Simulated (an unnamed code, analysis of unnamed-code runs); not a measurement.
# H_S in MgS (Fm-3m), charge 0, part 2 of 2

Wanted: the geometry of H_S at charge 0 in MgS (Fm-3m), and the states that it brings. We take a cell of 64 host atoms with 1 S taken out and 1 H put in.

unnamed code; plane-wave PAW DFT, PBE; relaxation and single points of a defect supercell.

So far: Starting point; Relaxing the atoms, PBE.

**3. Levels and charges at this geometry**

Level of this step: plane-wave PAW DFT, PBE; single point of a neutral defect supercell on the structure relaxed with PBE (unnamed code).

Defect states can disperse in a cell of this size, so the energy is taken again at a 2×2×2 shifted mesh, on the relaxed structure. This run also reports how far each state near the gap is spread, and the spin density at the nuclei.

The sampling is now a 2×2×2 shifted mesh.

File q0_M1.point/input.yaml:

```yaml
crystal:
  checkpoint: "../q0_M1.relax_smeared.run"
  host: checkpoint
basis:
  ecutwfc: 420
  xc_grid: 2
hamiltonian:
  xc: pbe
kpoints:
  mp_grid: { grid: [2, 2, 2], shift: [0.5, 0.5, 0.5] }
magnetization:
  spin_polarized: true
  initial_magnetization: 1
  spin_locking: { lock_magnetization: hard }
scf:
  occupations: { method: fermi_dirac, width: 0.01 }
  max_iter: 60
output:
  forces: true
  eigenvalues: true
  charged_corrections:
    epsilon: 5.41
    static_epsilon: 16.34
    defect_position: [0.25, 0.5, 0.5]
  eigenstates: { localisation: true }
  populations: true
  efg: {}
  band_densities: [{ bands: [v1, v1] }, { bands: [c1, c1] }]
  write_density: true
  write_potential: true
  volumetric_format: npy
checkpoint:
  read: "../q0_M1.relax_smeared.run"
  write: "../q0_M1.point.run"
  compress: false
  write_wavefunctions: false
  write_every: 100000
```

The run is started by

```sh
dft run input.yaml --threads 4 --pin off --max-ram 14131MiB --backend cpu --events-out ev --progress --plain --runs-dir out
```

Numbers of over 12 decimals in the logs are rounded to 6 here.

Output:

```text
[...]
crystal.checkpoint: the structure is that of <dir>, a `relax` run, at its step 10: its result, under pbe at a charge of 0 e; 64 atoms read, 0 with a starting moment; crystal.structure_sha256 for this input is
[...]
Crystal: 64 atoms, lattice volume = 1144.066 Å³
Basis set: ecut = 420 eV, 22335 PW (Γ), exchange–correlation on 144×144×144 points (8 copies of the dense FFT grid, shifted against one another)
Bands: 318, of which v1, the nominal top of the filled ones, is band 254 counted from 1 (253 counted from 0)
Symmetry: 1 space group operations
[...]
k-points: 4 of 8 (time reversal used)
[...]
Stability of the state it starts from, as read at its close in the collinear treatment: not read negative (Ritz values of 1 − χ₀K, real part plus size of imaginary part, from 1.1 to 1.5, by its mixing steps under no symmetry); [...]
Starting moments: Σ|m| = 1 μB on 64 of 64 sites; this step starts from the density that it was given
[...]
SCF iter   1: F=—  HF=-89629.155688 eV  |F-HF|=—  |Δ(HF+E_count)|=         —  Δρ=8.72e-4 (↑8.72e-4 ↓5.62e-4)  dr2=6.16e-2  dr2_m=1.35e-3  M=1.000 μB ∫|m|=1.037 μB  β_m=0.30  ethr=1.19e-5  ⟨swp⟩=13.2  Hψ=21169  notcnv=0  defer=70
[...]
spin=Collinear: Resta preconditioning applied to the charge; magnetization (m = ρ↑ − ρ↓) channel mixes plain (no charge-response kernel on spin).
SCF iter   2: F=—  HF=-89629.149468 eV  |F-HF|=—  |Δ(HF+E_count)|=   6.22e-3  Δρ=5.93e-4 (↑5.93e-4 ↓3.60e-4)  dr2=2.64e-2  dr2_m=6.60e-4  M=1.000 μB ∫|m|=1.036 μB  β_m=0.58  ethr=1.19e-5  ⟨swp⟩=3.8  Hψ=3213  notcnv=0  defer=289
[...]
SCF iter   8: F=-89629.146847 eV  HF=-89629.146847 eV  |F-HF|=7.71e-10  |Δ(HF+E_count)|=   3.00e-8  Δρ=2.36e-7 (↑2.02e-7 ↓2.36e-7)  dr2=3.50e-9  dr2_m=7.67e-11  M=1.000 μB ∫|m|=1.037 μB  ethr=7.41e-12  ⟨swp⟩=7.4  Hψ=12396  notcnv=0
SCF 1 converged in 8 iterations: F = -89629.146847 eV  dr2 = 3.50e-9
[...]
SCF converged after 8 iterations
[...]
Magnetization: 1.0000 μB (254.0000 up, 253.0000 down)
Absolute magnetization: 1.0384 μB (∫|ρ↑−ρ↓|, with the PAW one-centre terms)
[...]
Per-site moments (μB) at R_I (Å): [(0.00789861, 1.076278), (0.019706, 1.077398), (0.00910257, 1.075533), [... 61 left out ...]
Free energy (F): -89629.146847 eV
[...]
Internal energy: -89629.139658 eV  (E = F + TS)
E sigma→0 (E₀):  -89629.143253 eV
Entropy (-TS):   -0.007190 eV (-0.112 meV/atom)
Fermi energy:    9.368457 (↑ 9.369829, ↓ 7.660012) eV
[...]
--- Forces (eV/Å), atoms counted from 1 ---
  atom   1  Mg     0.02649595     0.00025663    -0.00029756
  atom   2  Mg     0.01760781     0.01776586     0.03041814
  [... 9 atoms left out ...]
  atom  12  Mg    -0.02042095     0.09834873     0.02050869
  [... 6 atoms left out ...]
  atom  19  Mg     0.01472236     0.01403987     0.11974472
  [... 1 atom left out ...]
  atom  21  S     -0.03898674     0.01001017    -0.04655328
  [... 3 atoms left out ...]
  atom  25  Mg     0.09920990    -0.02020766     0.02088038
  [... 1 atom left out ...]
  atom  27  Mg    -0.02091442    -0.02033131    -0.09914205
  atom  28  Mg     0.01376535    -0.12069402    -0.01382343
  [... 1 atom left out ...]
  atom  30  S     -0.03987080     0.04710610    -0.01024153
  atom  31  H      0.08380361     0.08331882    -0.08382363
  atom  32  S      0.01023988     0.04712818     0.03984525
  [... 24 atoms left out ...]
  atom  57  Mg    -0.11977386     0.01389953    -0.01473512
  [... 7 atoms left out ...]
  max |Σ_I F_I| component: 1.11e-4 eV/Å
--- PAW observables at the nuclei: V_zz in 10²¹ V/m², potentials from the cell's mean, atoms counted from 1 ---
  [... 22 lines on atoms farther from the defect left out ...]
  atom  12  Mg V_zz =    +1.107956   η = 0.0065   by run symmetry: allowed
            electrostatic potential = -1100.645531 V   contact ρ = 7797.346154 e/Å³   contact ρ_s (e/Å³): all electrons +0.493273, valence +0.491537
  [... 12 lines on atoms farther from the defect left out ...]
  atom  19  Mg V_zz =    +0.843605   η = 0.0230   by run symmetry: allowed
[...]
atom  21  S  V_zz =    +1.425325   η = 0.4549   by run symmetry: allowed
[...]
atom  25  Mg V_zz =    +1.102468   η = 0.0064   by run symmetry: allowed
[...]
atom  27  Mg V_zz =    +1.102659   η = 0.0064   by run symmetry: allowed
[...]
atom  28  Mg V_zz =    +0.872476   η = 0.0211   by run symmetry: allowed
[...]
atom  30  S  V_zz =    +1.424361   η = 0.4656   by run symmetry: allowed
[...]
atom  31  H  V_zz =    -0.080444   η = 0.0823   by run symmetry: allowed
[...]
atom  32  S  V_zz =    +1.424347   η = 0.4654   by run symmetry: allowed
[...]
atom  57  Mg V_zz =    +0.842753   η = 0.0231   by run symmetry: allowed
[...]
--- Band table (eV; the first three rows and the last of 8) ---
[...]
[... further k-points left out ...]
--- Löwdin populations: 64 sites ---
  site symbol       q [e]    m [muB]
     0     Mg      8.5700     0.0161
     1     Mg      8.5896     0.0382
  [... 9 atoms left out ...]
    11     Mg      8.5932     0.0336
  [... 6 atoms left out ...]
    18     Mg      8.5836     0.0204
  [... 1 atom left out ...]
    20      S      7.2875     0.0003
  [... 3 atoms left out ...]
    24     Mg      8.5930     0.0334
  [... 1 atom left out ...]
    26     Mg      8.5930     0.0334
    27     Mg      8.5834     0.0205
  [... 1 atom left out ...]
    29      S      7.2875     0.0002
    30      H      1.6446     0.0018
    31      S      7.2875     0.0002
  [... 24 atoms left out ...]
    56     Mg      8.5836     0.0204
  [... 7 atoms left out ...]
  spilling = 0.009428 (of n_electrons = 507.000000)
--- Band densities, each state counted as filled ---
  window                                       electrons  max residual (eV)  cut levels
  bands: [v1, v1]                    1.000000 + 1.000000             3.2e-4           0
  bands: [c1, c1]                    1.000000 + 1.000000             3.1e-4           2
```

Run time: 8.1 min. Hardware: 4 threads of Arm Neoverse N1, shared host; peak memory 6.6 GiB; 30 min of CPU time.

In the SCF lines HF is the Harris–Foulkes energy and dr2 the Hartree energy of the density residual, in eV; the loop may stop once dr2 is under the threshold and the program's other checks hold. Hψ counts applications of the Hamiltonian.

Under PBE at a 2×2×2 shifted mesh the largest force component on this structure is 0.12 eV/Å, so it isn't at rest in these settings.

States next to the filling edge at the first k-point, on the run's own zero (eigenstates.tsv). The participation number counts the atoms that a state is spread over, of 64; bands count from 0.

| spin | band | energy (eV) | occupation | participation | largest share on | share |
| --- | --- | --- | --- | --- | --- | --- |
| down | 247 | 5.543 | 1.00 | 35.6 | S14 | 0.05 |
| down | 248 | 5.671 | 1.00 | 28.4 | S39 | 0.09 |
| down | 249 | 5.681 | 1.00 | 29.9 | S39 | 0.08 |
| down | 250 | 5.741 | 1.00 | 33.4 | S29 | 0.05 |
| down | 251 | 5.907 | 1.00 | 35.9 | S62 | 0.04 |
| down | 252 | 5.910 | 1.00 | 36.6 | S47 | 0.04 |
| down | 253 | 9.405 | 0.00 | 53.6 | Mg19 | 0.03 |
| down | 254 | 9.428 | 0.00 | 34.4 | Mg52 | 0.04 |
| down | 255 | 9.454 | 0.00 | 49.5 | Mg11 | 0.04 |
| down | 256 | 9.826 | 0.00 | 31.9 | H31 | 0.11 |
| down | 257 | 10.083 | 0.00 | 19.3 | H31 | 0.13 |
| up | 248 | 5.664 | 1.00 | 28.3 | S39 | 0.09 |
| up | 249 | 5.673 | 1.00 | 29.6 | S39 | 0.08 |
| up | 250 | 5.734 | 1.00 | 33.5 | S29 | 0.05 |
| up | 251 | 5.900 | 1.00 | 35.9 | S62 | 0.04 |
| up | 252 | 5.902 | 1.00 | 36.5 | S47 | 0.04 |
| up | 253 | 9.351 | 0.86 | 53.2 | Mg2 | 0.03 |
| up | 254 | 9.395 | 0.08 | 34.5 | Mg52 | 0.04 |
| up | 255 | 9.410 | 0.02 | 43.1 | Mg11 | 0.05 |
| up | 256 | 9.760 | 0.00 | 30.7 | H31 | 0.11 |
| up | 257 | 9.976 | 0.00 | 18.2 | Mg27 | 0.14 |
| up | 258 | 10.102 | 0.00 | 21.1 | H31 | 0.13 |

Valence electrons by atom (Löwdin), nearest atoms first, with the excess over far atoms of the same element, which can also hold differences between inequivalent host sites (the log counts sites from 0):

| atom | distance from the centre (Å) | electrons | excess |
| --- | --- | --- | --- |
| H31 | 0.44 | 1.645 | - |
| Mg19 | 2.54 | 8.584 | 0.012 |
| Mg28 | 2.55 | 8.583 | 0.012 |
| Mg57 | 2.55 | 8.584 | 0.012 |
| Mg25 | 2.80 | 8.593 | 0.021 |
| Mg12 | 2.80 | 8.593 | 0.021 |
| Mg27 | 2.80 | 8.593 | 0.021 |
| S30 | 3.62 | 7.287 | -0.004 |

The atoms' spheres hold 0.46 of the 1 μB, none over 0.03 μB.

Contact couplings A = (2/3) μ0 ge μB gN μN ρs / (2S h), for each element's most abundant magnetic isotope:

| atom | isotope | distance from the centre (Å) | contact spin density (e/Å³) | A (MHz) |
| --- | --- | --- | --- | --- |
| Mg10 | 25Mg | 4.54 | 0.891 | -36.2 |
| Mg26 | 25Mg | 4.53 | 0.791 | -32.1 |
| Mg2 | 25Mg | 4.53 | 0.788 | -32.0 |
| Mg42 | 25Mg | 4.54 | 0.788 | -32.0 |
| Mg18 | 25Mg | 4.53 | 0.695 | -28.2 |
| Mg58 | 25Mg | 4.54 | 0.694 | -28.2 |
| Mg34 | 25Mg | 4.54 | 0.692 | -28.1 |
| Mg50 | 25Mg | 4.54 | 0.625 | -25.3 |
| S7 | 33S | 7.39 | 0.446 | 22.7 |
| S47 | 33S | 7.39 | 0.446 | 22.7 |

Electrostatic potential energy in the ac plane at fractional y = 0.500, through the centre, with atoms of Mg and S and H within 0.45 Å of it. With pseudopotentials it is smooth inside the atoms' cores, unlike the true potential.

Ten even steps from '0' (-62 eV) to '9' (10 eV), each cell a mean:
```
14899744479984126898544589962
78999987899998778999866899987
99999999999999999999999999999
89999987899999899999988999999
56899731379986558998744799985
54699710169964545998400489964
54799853589974546998511589964
67999988899997668999877899986
99999999999999999999999999999
89999999999999899999988999998
57999999999986458998645799864
05899999899972016997455589730
26899997699973027998544589841
78999999999987678999867899987
99999999999999999999999999999
88999988899999889999988999998
45899853479986557999744789975
54699710168974545898400489854
44799841379974446998511589964
78999987899998678999877899997
99999999999999999999999999999
89999988899999889999988999998
36899754579986457999755699975
02799645469972005898555489850
```
Columns run along a (10.5 Å; values clipped at the 3rd and 97th percentile), rows up along c (10.5 Å). Atoms in or near the plane, at fractional coordinates: Mg at (0.00, 0.00), Mg at (0.25, 0.26), S at (0.00, 0.26), S at (0.25, 0.01), Mg at (0.98, 0.50), Mg at (0.25, 0.77), S at (0.00, 0.75), H at (0.27, 0.48), Mg at (0.50, 0.00), Mg at (0.75, 0.25), S at (0.50, 0.25), S at (0.75, 0.00), Mg at (0.49, 0.50), Mg at (0.75, 0.75) and more.

Valence density in the ac plane at fractional y = 0.500, through the centre, with atoms of Mg and S and H within 0.45 Å of it. It is the smooth field of the valence electrons, not physical close to the nuclei.

Values in e/Å³, 13 rows by 16 columns, each cell a mean:
```
 5  0  0  1  1  0  0  3  5  0  0  1  1  1  0  2
 0  0  0  0  0  0  0  0  0  0  0  0  0  0  0  0
 1  1  0  5  9  0  0  1  1  0  0  3  5  0  0  1
 1  1  0  3  5  0  0  1  1  1  0  5  9  0  0  1
 1  0  0  0  0  0  0  0  0  0  0  0  0  0  0  0
 1  0  0  0  0  0  0  1  1  0  0  1  1  0  0  2
 7  0  0  0  1  0  0  9 10  0  1  1  1  1  0 12
 0  0  0  0  0  0  0  0  0  0  0  1  1  0  0  0
 1  0  0  0  1  0  0  1  1  0  0  0  0  0  0  1
 1  1  0  6 13  1  0  1  1  1  0  7 12  0  0  1
 1  0  0  1  1  0  0  1  1  0  0  1  2  0  0  1
 0  0  0  0  1  0  0  0  0  0  0  0  0  0  0  0
10  0  0  1  1  1  0  5  9  0  0  1  1  1  0  5
```
Columns run along a (10.5 Å), rows up along c (10.5 Å). Atoms in or near the plane, at fractional coordinates: Mg at (0.00, 0.00), Mg at (0.25, 0.26), S at (0.00, 0.26), S at (0.25, 0.01), Mg at (0.98, 0.50), Mg at (0.25, 0.77), S at (0.00, 0.75), H at (0.27, 0.48), Mg at (0.50, 0.00), Mg at (0.75, 0.25), S at (0.50, 0.25), S at (0.75, 0.00), Mg at (0.49, 0.50), Mg at (0.75, 0.75) and more.

From the caveats of place-levels on the PBE run of this state at a 2×2×2 shifted mesh, each cut to its opening words:

- charge 0 (1 μB): a band-filling correction moves a carrier to the host's band edge, which changes its energy by -0.438 eV

**4. What came out**

```yaml
charge: 0
total_moment: 1.00 μB, locked in the input
energy_gained_in_the_first_finished_relaxation_of_this_state_as_set_up: 0.69 eV, from the randomly displaced start
largest_displacement_from_the_ideal_sites: 0.44 Å
neighbours_of_h31: Mg 2.31, Mg 2.31, Mg 2.33, Mg 3.07, Mg 3.08, Mg 3.08 Å
move_of_h31_off_its_site: 0.44 Å
states_at_the_filling_edge: filled in part
```

In words: At charge 0 the cell relaxes by 0.69 eV from its start (a figure that depends in part on that start) in its first finished relaxation; after the last one (PBE) atoms stand up to 0.44 Å from the ideal sites. place-levels (PBE) holds charge 0 at 1 μB, and puts (+1/0) at 2.77 eV (with band filling) above the valence top, with a gap of 2.76 eV. The energy fell by 0.688 eV from the randomly displaced start; against the sites as typed, H31 ends farthest off, by 0.44 Å, once the mean shift is taken out. Under PBE at a 2×2×2 shifted mesh, some levels at the filling edge are filled in part, under a smearing of 0.01 eV. Under PBE at a 2×2×2 shifted mesh, the place-levels run that reads this state adds a band-filling term of -0.44 eV, which it does where it finds carriers beyond a band edge of the host. Under PBE the spin or a carrier reads as spread out; as far as it is, those hyperfine couplings shrink as the cell grows and aren't those of a centre alone. Keep in mind: PBE makes the gap too small and tends to spread out bound carriers; force components of up to 0.12 eV/Å remain in a run at the final settings.

[Logs are printed without paths, hosts, clocks, repeated set-up lines and the standing remarks that a program may print on its own settings, such as how far it seeks lower states.]

[Hosts, paths, dates, database ids (printed as entryN), source tags and the programs' standing remarks are cut or masked in the printed files.]

[A defect's name tells the site on which it was built; relaxed atoms can leave that site.]

[For some hosts the program warned that the k-mesh of the response run may be too coarse for force constants and the static dielectric constant; such warnings are not shown here.]
